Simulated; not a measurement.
# ZnF2 (P4_2/mnm): V_F, q = −1, part 2 of 2

Wanted: the geometry of V_F at charge −1 in ZnF2 (P4_2/mnm), and the states that it brings. We take a cell of 72 host atoms with 1 F taken out.

Plane-wave PAW DFT, PBEsol; relaxation and single points of a defect supercell at fixed charge in a uniform background.

So far. Step 3 (Levels and charges at this geometry): Under PBEsol at the first k-point of a 2×2×2 shifted mesh, the highest filled state is spread over 8 of 71 atoms, and the lowest empty one, 2.56 eV above it, is spread over 66 of 71 atoms.

## Step 3: Levels and charges at this geometry (continued)

Valence density in the ab plane at fractional z = 0.500, through the centre, with atoms of Zn and F within 0.45 Å of it. It is the smooth field of the valence electrons, not physical close to the nuclei.

Ten steps, logarithmic in the rise over the least value, from '_' (0 e/Å³) to '@' (31 e/Å³), each cell a mean:
```
..--==--..________________..::----::________________
::**##**--________________..++##**==..______________
::++##**--________________::++####==..______________
..--==--..________________..--====::........________
____..________________________......--++++::________
______________::::::..____________::**@@%%==..______
____________::**##**::____________..++%%##--..______
____________::##@@%%--..____________::----::::--::..
____________::==**++::..________________..::==****--
..____________..::::....__________________::**####==
__________________........________________..==++++::
____..__________________........____________..::::..
..::----..________________..::----..________________
::++##**--..______________..==##**==..______________
::++####==..______________::++####==..______________
..--++==::......__________..--====::..::..__________
__........--++==::__________......::==**++::________
________::**@@%%==..______________::**@@%%==..______
________::++%%##--..______________::++%%##--....____
________..::----::::::::..________..::--::::::--::..
____________....::==**++--______________..::++****::
________________::**####==..______________--**##**--
________________..==++++::________________..==++==::
__......__________..::::..____....__________........
```
Columns run along a (9.4 Å), rows up along b (9.4 Å). Atoms in or near the plane, at fractional coordinates: Zn at (0.25, 0.25), F at (0.40, 0.10), F at (0.10, 0.40), Zn at (0.32, 0.68), F at (0.09, 0.91), Zn at (0.75, 0.25), F at (0.90, 0.10), F at (0.60, 0.40), Zn at (0.75, 0.75), F at (0.90, 0.60), F at (0.60, 0.90).

## Step 4: A twin run

The first relaxation is repeated from another random start, with a change in its input.

File qm1.try0/input.yaml:

```yaml
crystal:
  lattice:
    - [9.43438626, 0.0, 0.0]
    - [0.0, 9.43438626, 0.0]
    - [0.0, 0.0, 9.38579051]
  atoms:
    - { symbol: Zn, position: [0.25, 0.25, 0.16666667] }
    - { symbol: Zn, position: [0.0, 0.0, 0.0] }
[... 6 atom lines left out ...]
    - { symbol: F, position: [0.34808194, 0.34808194, 0.33333333] }
[... 5 atom lines left out ...]
    - { symbol: F, position: [0.34808194, 0.34808194, 0.66666667] }
[... 9 atom lines left out ...]
    - { symbol: Zn, position: [0.25, 0.75, 0.5] }
[... 1 atom line left out ...]
    - { symbol: F, position: [0.34808194, 0.84808194, 0.33333333] }
    - { symbol: F, position: [0.15191806, 0.65191806, 0.33333333] }
[... 3 atom lines left out ...]
    - { symbol: F, position: [0.34808194, 0.84808194, 0.66666667] }
[... 1 atom line left out ...]
    - { symbol: F, position: [0.15191806, 0.65191806, 0.66666667] }
[... 12 atom lines left out ...]
    - { symbol: F, position: [0.59808194, 0.40191806, 0.5] }
[... 13 atom lines left out ...]
    - { symbol: Zn, position: [0.5, 0.5, 0.33333333] }
[... 2 atom lines left out ...]
    - { symbol: F, position: [0.65191806, 0.65191806, 0.33333333] }
[... 2 atom lines left out ...]
    - { symbol: Zn, position: [0.5, 0.5, 0.66666667] }
[... 2 atom lines left out ...]
    - { symbol: F, position: [0.65191806, 0.65191806, 0.66666667] }
    - { symbol: F, position: [0.59808194, 0.90191806, 0.83333333] }
  host:
    repeats: [2, 2, 3]
    atoms:
      - { symbol: Zn, position: [0.5, 0.5, 0.5] }
      - { symbol: Zn, position: [0.0, 0.0, 0.0] }
      - { symbol: F, position: [0.69616388, 0.69616388, 0.0] }
      - { symbol: F, position: [0.80383612, 0.19616388, 0.5] }
      - { symbol: F, position: [0.30383612, 0.30383612, 0.0] }
      - { symbol: F, position: [0.19616388, 0.80383612, 0.5] }
total_charge: -1
basis:
  ecutwfc: 420
  xc_grid: 2
hamiltonian:
  xc: pbesol
kpoints:
  mp_grid: { grid: [1, 1, 1], shift: [0.25, 0.25, 0.25] }
scf:
  occupations: { method: fixed }
  max_iter: 80
output:
  forces: true
  charged_corrections:
    epsilon: [2.57, 2.57, 2.68]
    static_epsilon: [8.79, 8.79, 6.75]
    defect_position: [0.401918, 0.598082, 0.5]
relax:
  f_tol: 0.05
  max_steps: 40
  random_displacement: { amplitude: 0.05, seed: 8833 }
```

On the command line:

```bash
> dft run input.yaml --threads 4 --pin off --max-ram 7536MiB --backend cpu --events-out ev --progress --plain --runs-dir out
```

Run time: 2.5 min. Hardware: 4 threads of Arm Neoverse V1, shared host; peak memory 1.9 GiB.

What was changed: loose forces. The energy moves by 3.9 meV alone, so this change doesn't matter here.

From the caveats of place-levels on the PBEsol run of this state at a 2×2×2 shifted mesh, each cut to its opening words:

- charge −1: its displacements don't fall off away from the defect: farther atoms stand 0.033 Å off the host's places

## Step 5: Summary of results

```yaml
charge: −1
total_moment: none, the run has no spin polarisation
energy_gained_in_the_first_finished_relaxation_of_this_state_as_set_up: 1.62 eV, from the randomly displaced start
largest_displacement_from_the_ideal_sites: 0.90 Å
atoms_nearest_to_the_centre: Zn 1.13, Zn 1.71, Zn 1.72, F 2.65, F 2.79, F 2.79, F 2.79, F 2.79 Å
correction_by_place_levels_image_charge_and_alignment_pbesol: 0.30 eV
highest_filled_state_at_the_first_k_point: spread over 8 of 71 atoms
lowest_empty_state_at_the_first_k_point: 2.56 eV above it, spread over 66 of 71 atoms
```

**Reading.** At charge −1 the cell relaxes by 1.62 eV from its start (a figure that depends in part on that start) in its first finished relaxation; after the last one (PBEsol) atoms stand up to 0.90 Å from the ideal sites; at the first k-point the highest filled state is spread over 8 of 71 atoms and the lowest empty one lies 2.56 eV above it. place-levels (PBEsol) holds charge −1 at 0 μB, and puts (0/−1) at 2.80 eV (no change of the lowest state) above the valence top, with a gap of 3.45 eV. The energy fell by 1.620 eV from the randomly displaced start; against the sites as typed, Zn25 ends farthest off, by 0.90 Å, once the mean shift is taken out. Against a neutral run at the same places, place-levels reads the difference in charge as narrow (1.43 Å where it is widest against the cell, wide from 1.63 Å); the carrier so read can be that of either run. What this leaves open: PBEsol makes the gap too small and tends to spread out bound carriers.

[Logs are printed without paths, hosts, clocks, repeated set-up lines and the standing remarks that a program may print on its own settings, such as how far it seeks lower states.]

[Hosts, paths, dates, database ids (printed as entryN), source tags and the programs' standing remarks are cut or masked in the printed files.]

[A defect's name tells the site on which it was built; relaxed atoms can leave that site.]

[For some hosts the program warned that the k-mesh of the response run may be too coarse for force constants and the static dielectric constant; such warnings are not shown here.]
